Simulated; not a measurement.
# Charge state −2 of O_i (void) in GaN (F-43m), part 2 of 2

How does the lattice of GaN (F-43m) respond to O_i (void) at charge −2, and which states lie at the filling edge? The model is a cell of 54 host atoms with 1 O put in.

Plane-wave PAW DFT, r2SCAN; relaxation and single points of a defect supercell at fixed charge in a uniform background.

So far: The structure; Relaxing the atoms, r2SCAN.

## (3) Single point on the relaxed structure

Level of this step: plane-wave PAW DFT, r2SCAN; single point of a charged defect supercell on the structure relaxed with r2SCAN; PAW set soft_1.

This run also reports how far each state near the gap is spread.

Input file qm2.point/input.yaml:

```yaml
crystal:
  checkpoint: "../qm2.relax.run"
  host: checkpoint
total_charge: -2
basis:
  ecutwfc: 500
  xc_grid: 2
hamiltonian:
  xc: r2scan
  pseudopotentials: { kind: paw, paw: { folder: soft_1 } }
kpoints:
  mp_grid: { grid: [2, 2, 2], shift: [0.5, 0.5, 0.5] }
scf:
  occupations: { method: fixed }
  max_iter: 100
output:
  forces: true
  eigenvalues: true
  charged_corrections:
    epsilon: 6.0
    static_epsilon: 10.56
    defect_position: [0.25, 0.25, 0.916667]
  eigenstates: { localisation: true }
  populations: true
  band_densities: [{ bands: [v1, v1] }, { bands: [c1, c1] }]
  write_density: true
  write_potential: true
  volumetric_format: npy
checkpoint:
  read: "../qm2.relax.run"
  write: "../qm2.point.run"
  compress: false
  write_wavefunctions: false
  write_every: 100000
```

Started as:

```console
$ dft run input.yaml --threads 4 --pin off --max-ram 7536MiB --backend cpu --events-out ev --progress --plain --runs-dir out
```

Numbers of over 12 decimals in the logs are rounded to 6 here.

Output:

```text
[...]
Warning: the atoms were moved onto the symmetric positions of the space group found under crystal.symmetry.tolerance 1.0e-5 (fractional; [...]
Warning: at least one further symmetry operation maps every atom of the structure, as the run holds it, onto an atom to within 3.49e-5 (fractional), and is not used: no operation is sought that the atoms, as the run holds them, miss by more than 2.00e-5, [...]
Warning: checkpoint.read: the run can stay near the saved state's solution: 49 site(s) moved relative to the saved geometry (max |Δs| = 5.358e-6 fractional); [...]
crystal.checkpoint: the structure is that of <dir>, a `relax` run, at its step 5: its result, under r2scan at a charge of -2 e; 55 atoms read, 0 with a starting moment; crystal.structure_sha256 for this input is
[...]
Crystal: 55 atoms, lattice volume = 614.353 Å³
Basis set: ecut = 500 eV, 15593 PW (Γ), exchange–correlation on 144×144×144 points (8 copies of the dense FFT grid, shifted against one another)
Bands: 302, of which v1, the nominal top of the filled ones, is band 247 counted from 1 (246 counted from 0)
Symmetry: 1 space group operations
k-points: 4 of 8 (time reversal used)
[...]
SCF iter   2: F=-113303.836309 eV  HF=-113303.836309 eV  |F-HF|=2.53e-9  |Δ(HF+E_count)|=   5.82e-8  Δρ=3.68e-6  dr2=3.69e-8  dr2_τ=7.24e-10  ethr=2.02e-11  ⟨swp⟩=13.5  Hψ=9159  notcnv=0
SCF 1 converged in 2 iterations: F = -113303.836309 eV  dr2 = 3.69e-8
[...]
SCF converged after 2 iterations
Free energy (F): -113303.836309 eV
[...]
Internal energy: -113303.836309 eV  (E = F + TS)
E sigma→0 (E₀):  -113303.836309 eV
Fermi energy:    10.145095 eV
[...]
--- Forces (eV/Å), atoms counted from 1 ---
  atom   1  Ga    -0.00027541    -0.00025509    -0.00048861
  atom   2  N     -0.00017408     0.00014294    -0.00107386
  [... 4 atoms left out ...]
  atom   7  Ga     0.00056940    -0.00050745    -0.00049282
  atom   8  N      0.00095908     0.00024435     0.00006646
  [... 10 atoms left out ...]
  atom  19  Ga    -0.00043653     0.00051431    -0.00044332
  atom  20  N     -0.00003437     0.00095065     0.00002057
  [... 3 atoms left out ...]
  atom  24  N     -0.00106729     0.00011043    -0.00009092
  atom  25  Ga     0.00036478     0.00033743     0.00035534
  [... 3 atoms left out ...]
  atom  29  Ga    -0.00048245    -0.00048540     0.00055629
  atom  30  N     -0.00002416     0.00020903     0.00096275
  [... 24 atoms left out ...]
  atom  55  O      0.00046990     0.00011436     0.00037057
  max |Σ_I F_I| component: 4.87e-3 eV/Å
--- Charged-cell corrections in eV (Makov–Payne, q = -2.000 e, ε = 6.000 of the electrons, 10.560 with the ions) ---
[...]
E_corr1          = +1.630788  (monopole, q²α_M/2εL)
  F Makov-Payne    = n/a  (the rows are of the electrons' constant alone; dft place-levels tells what screens the charge)
[...]
--- Band table (eV) ---
[...]
[... further k-points left out ...]
--- Löwdin populations: 55 sites ---
  site symbol       q [e]
     0     Ga     12.1942
     1      N      5.8409
  [... 4 atoms left out ...]
     6     Ga     12.1310
     7      N      5.8408
  [... 10 atoms left out ...]
    18     Ga     12.1310
    19      N      5.8408
  [... 3 atoms left out ...]
    23      N      5.8409
    24     Ga     12.1312
  [... 3 atoms left out ...]
    28     Ga     12.1310
    29      N      5.8408
  [... 24 atoms left out ...]
    54      O      6.7750
  spilling = 0.001811 (of n_electrons = 494.000000)
--- Band densities, each state counted as filled ---
  window                                       electrons  max residual (eV)  cut levels
  bands: [v1, v1]                               2.000000             3.4e-9           1
  bands: [c1, c1]                               2.000000             7.1e-5           0
```

Wall time 2.2 min (4 threads of Arm Neoverse N1, shared host); peak memory 4.3 GiB; 8.6 min of CPU time.

From eigenstates.tsv, first k-point; energies on the run's zero. The participation number counts the atoms that a state is spread over, of 55; bands count from 0.

| spin | band | energy (eV) | occupation | participation | largest share on | share |
| --- | --- | --- | --- | --- | --- | --- |
| both | 241 | 9.101 | 2.00 | 29.8 | N8 | 0.08 |
| both | 242 | 9.554 | 2.00 | 25.8 | N32 | 0.09 |
| both | 243 | 9.554 | 2.00 | 25.8 | N44 | 0.09 |
| both | 244 | 9.752 | 2.00 | 7.9 | O55 | 0.31 |
| both | 245 | 10.081 | 2.00 | 8.7 | O55 | 0.27 |
| both | 246 | 10.081 | 2.00 | 8.7 | O55 | 0.27 |
| both | 247 | 12.431 | 0.00 | 52.5 | N4 | 0.02 |
| both | 248 | 14.165 | 0.00 | 50.3 | Ga5 | 0.03 |
| both | 249 | 14.229 | 0.00 | 50.0 | Ga5 | 0.03 |
| both | 250 | 14.229 | 0.00 | 50.0 | Ga5 | 0.03 |
| both | 251 | 14.254 | 0.00 | 44.1 | Ga51 | 0.05 |

Under r2SCAN at the first k-point of a 2×2×2 shifted mesh, the highest filled state is spread over 9 of 55 atoms, and the lowest empty one, 2.35 eV above it, is spread over 52 of 55 atoms.

Valence electrons by atom (Löwdin), nearest atoms first, with the excess over far atoms of the same element, which can also hold differences between inequivalent host sites (the log counts sites from 0):

| atom | distance from the centre (Å) | electrons | excess |
| --- | --- | --- | --- |
| O55 | 0.01 | 6.775 | - |
| Ga19 | 1.86 | 12.131 | -0.057 |
| Ga25 | 1.86 | 12.131 | -0.057 |
| Ga29 | 1.87 | 12.131 | -0.057 |
| Ga7 | 1.87 | 12.131 | -0.057 |
| N20 | 2.41 | 5.841 | 0.012 |
| N24 | 2.41 | 5.841 | 0.013 |
| N2 | 2.42 | 5.841 | 0.013 |

Smooth density of the highest filled band in the ac plane at fractional y = 0.250, through the centre, with atoms of O within 0.45 Å of it.

Ten steps, logarithmic in the rise over the least value, from '_' (0.00 Å⁻³) to '@' (0.66 Å⁻³), each cell a mean:
```
______::++%%%%++..____________________________________
________==##@@@@++::__________________________________
__________::**@@@@++::________________________________
____________--**##++--________________________________
______________::----::________________________________
______________________________________________________
______________________________________________________
______________________________________________________
______________________________________________________
______________________________________________________
______________________________________________________
______________________________________________________
______________________________________________________
______________________________________________________
______________________________________________________
______________________________________________________
______________________________________________________
______________________________________________________
______________________________________________________
______________________________________________________
______________________________________________________
______________________________________________________
______..::::..________________________________________
______::++++==::______________________________________
```
Columns run along a (9.5 Å), rows up along c (9.5 Å). Atoms in or near the plane, at fractional coordinates: O at (0.25, 0.92).

Smooth density of the lowest empty band in the ac plane at fractional y = 0.250, through the centre, with atoms of O within 0.45 Å of it.

Values in units of 1e-3 Å⁻³, 13 rows by 16 columns, each cell a mean:
```
2.2 0.8 0.3 2.5 2.2 0.4 1.0 2.7 3.7 3.9 3.4 2.4 2.7 3.7 4.0 3.6
2.5 0.8 0.2 0.9 2.8 0.6 0.2 0.9 2.4 3.9 3.7 2.0 1.2 1.9 3.6 4.0
3.1 1.4 0.5 0.3 0.3 0.3 0.3 0.4 1.1 2.7 3.9 2.9 1.4 1.1 2.3 3.8
2.9 2.7 2.0 1.5 1.4 1.2 1.4 1.8 1.8 2.4 2.9 3.5 4.2 3.7 3.6 3.7
4.1 3.3 3.8 3.7 3.4 2.7 2.3 3.4 3.9 3.9 3.8 3.4 5.6 7.9 8.1 6.9
5.3 2.6 2.6 3.6 4.1 3.0 1.8 2.0 3.3 4.5 4.0 2.7 3.0 5.9 9.1 8.9
5.8 2.2 1.0 1.7 3.4 3.3 1.6 0.7 1.4 3.3 4.1 2.5 1.2 1.9 5.1 7.9
4.4 3.3 1.6 1.3 2.2 2.9 3.0 2.1 1.7 2.8 3.4 3.1 2.1 1.5 2.5 4.3
3.0 3.5 3.6 3.0 3.0 2.8 3.3 5.5 5.7 5.6 4.7 3.1 3.7 3.5 3.5 3.7
3.0 2.3 3.2 4.0 4.0 3.1 2.5 4.1 7.0 8.4 6.8 3.7 2.8 3.7 4.5 4.3
2.8 1.2 1.1 2.3 3.6 3.0 1.4 1.0 2.8 6.4 6.9 3.3 1.1 1.4 3.0 4.1
2.5 1.0 0.3 0.6 1.9 2.8 2.0 0.9 1.0 3.0 5.0 3.9 1.6 0.9 1.7 3.0
1.7 0.8 0.2 0.2 0.4 1.2 2.1 2.6 2.2 2.6 2.9 2.8 3.1 2.4 2.3 2.7
```
Columns run along a (9.5 Å), rows up along c (9.5 Å). Atoms in or near the plane, at fractional coordinates: O at (0.25, 0.92).

Electrostatic potential energy in the ac plane at fractional y = 0.250, through the centre, with atoms of O within 0.45 Å of it. With pseudopotentials it is smooth inside the atoms' cores, unlike the true potential.

Ten even steps from '_' (-1 eV) to '@' (14 eV), each cell a mean:
```
........::______::..::__::##%%%%%%++..____::**%%%%%%++
**==--==++________++----++##%%%%%%%%**====++##%%%%%%%%
%%%%%%%%%%--______==%%%%%%%%%%%%%%%%%%%%%%%%%%%%%%%%%%
%%@@@@@@@@@@++..__**@@@@@@@@@@%%%%%%%%@@@@@@@@@@%%%%%%
++##@@@@@@@@##++--==##@@@@@@@@%%**==++##@@@@@@@@##**==
__::**@@@@@@##::..::..++%%@@@@##--____::**%%@@@@##--__
==::..**@@@@##::::%%++..**%%@@%%--__==::..**%%@@##--__
--++..--##@@%%++..==**..--##%%%%**..--++..::##%%%%++__
..____::##%%%%%%++....__--##%%%%%%++..____::**%%%%##++
**==--++##%%%%%%%%##++++**##%%%%%%%%**==--++##%%%%%%%%
%%%%%%%%%%%%%%%%%%@@@@@@@@@@@@%%%%%%%%%%%%%%%%%%%%%%%%
%%@@@@@@@@@@%%%%%%%%@@@@@@@@@@%%%%##%%@@@@@@@@@@%%####
++##@@@@@@@@##**==++##@@@@@@@@%%**==++##@@@@@@@@##++==
__::**%%@@@@##--____::**%%@@@@##--____::**%%@@@@##--__
++::..**%%@@##--__++::..**%%@@##--__++::..**%%@@##--__
--==..--##%%%%++..--++..::##%%%%++__--++..--##%%%%**..
..____::**%%%%##++..____::**%%%%##++..____::**%%%%%%++
##++==++##%%%%%%%%**==--++##%%%%%%%%**==--++##%%%%%%%%
%%%%%%%%%%%%%%%%%%%%%%%%%%%%%%%%%%%%%%%%%%%%%%@@@@%%%%
%%@@@@@@@@@@%%%%%%%%@@@@@@@@@@%%####%%@@@@@@@@@@%%%%%%
++##@@@@@@@@##**++**%%@@@@@@@@##++==++##@@@@@@@@%%**++
__..++%%@@@@##::__..--##@@@@@@##--____::**@@@@@@%%==__
++==..++@@@@##::::**--::##@@@@##--__++--..**@@@@%%==..
==%%--::**++++==..####..--%%@@%%++..--++..--##@@%%**..
```
Columns run along a (9.5 Å; values clipped at the 3rd and 97th percentile), rows up along c (9.5 Å). Atoms in or near the plane, at fractional coordinates: O at (0.25, 0.92).

From the caveats of place-levels on the r2SCAN run of this state at a 2×2×2 shifted mesh, each cut to its opening words:

- charge −2: it parts from the run at its places by a charge that spreads by about 1.8 Å along one vector (1.3 Å or more is wide), by its potential at epsilon 6, taken for [...]
- charge −2: its alignment with the host at atomic sites is doubtful: the mean over the far sites moves by +0.0671 eV from their farther parts to their nearer, more than [...]

## (4) Summary of results

| Item | Value |
| --- | --- |
| charge | −2 |
| total moment | none, the run has no spin polarisation |
| energy gained in the first finished relaxation of this state as set up | 4.21 eV, from the start as set up |
| largest displacement from the places given at the start | 0.17 Å |
| neighbours of O55 | Ga 1.86, Ga 1.86, Ga 1.86, Ga 1.86, N 2.42, N 2.42, N 2.42, N 2.42, N 2.42, N 2.42 Å |
| highest filled state at the first k-point | spread over 9 of 55 atoms |
| lowest empty state at the first k-point | 2.35 eV above it, spread over 52 of 55 atoms |

**Reading.** At charge −2 the cell relaxes by 4.21 eV from its start (a figure that depends in part on that start) in its first finished relaxation; after the last one (r2SCAN) atoms stand up to 0.17 Å from the places given at the start; at the first k-point the highest filled state is spread over 9 of 55 atoms and the lowest empty one lies 2.35 eV above it. place-levels (r2SCAN) holds charge −2 at 0 μB, and puts (−1/−2) at 1.33 eV (no change of the lowest state) above the valence top, with a gap of 2.17 eV. The energy fell by 4.213 eV from the randomly displaced start; against the sites as typed, N30 ends farthest off, by 0.17 Å, once the mean shift is taken out. Against a neutral run at the same places, place-levels reads the difference in charge as wide (1.79 Å where it is widest against the cell, wide from 1.35 Å); the carrier so read can be that of either run. Keep in mind: r2SCAN makes the gap too small and tends to spread out bound carriers.

[Logs are printed without paths, hosts, clocks, repeated set-up lines and the standing remarks that a program may print on its own settings, such as how far it seeks lower states.]

[Hosts, paths, dates, database ids (printed as entryN), source tags and the programs' standing remarks are cut or masked in the printed files.]

[A defect's name tells the site on which it was built; relaxed atoms can leave that site.]

[For some hosts the program warned that the k-mesh of the response run may be too coarse for force constants and the static dielectric constant; such warnings are not shown here.]
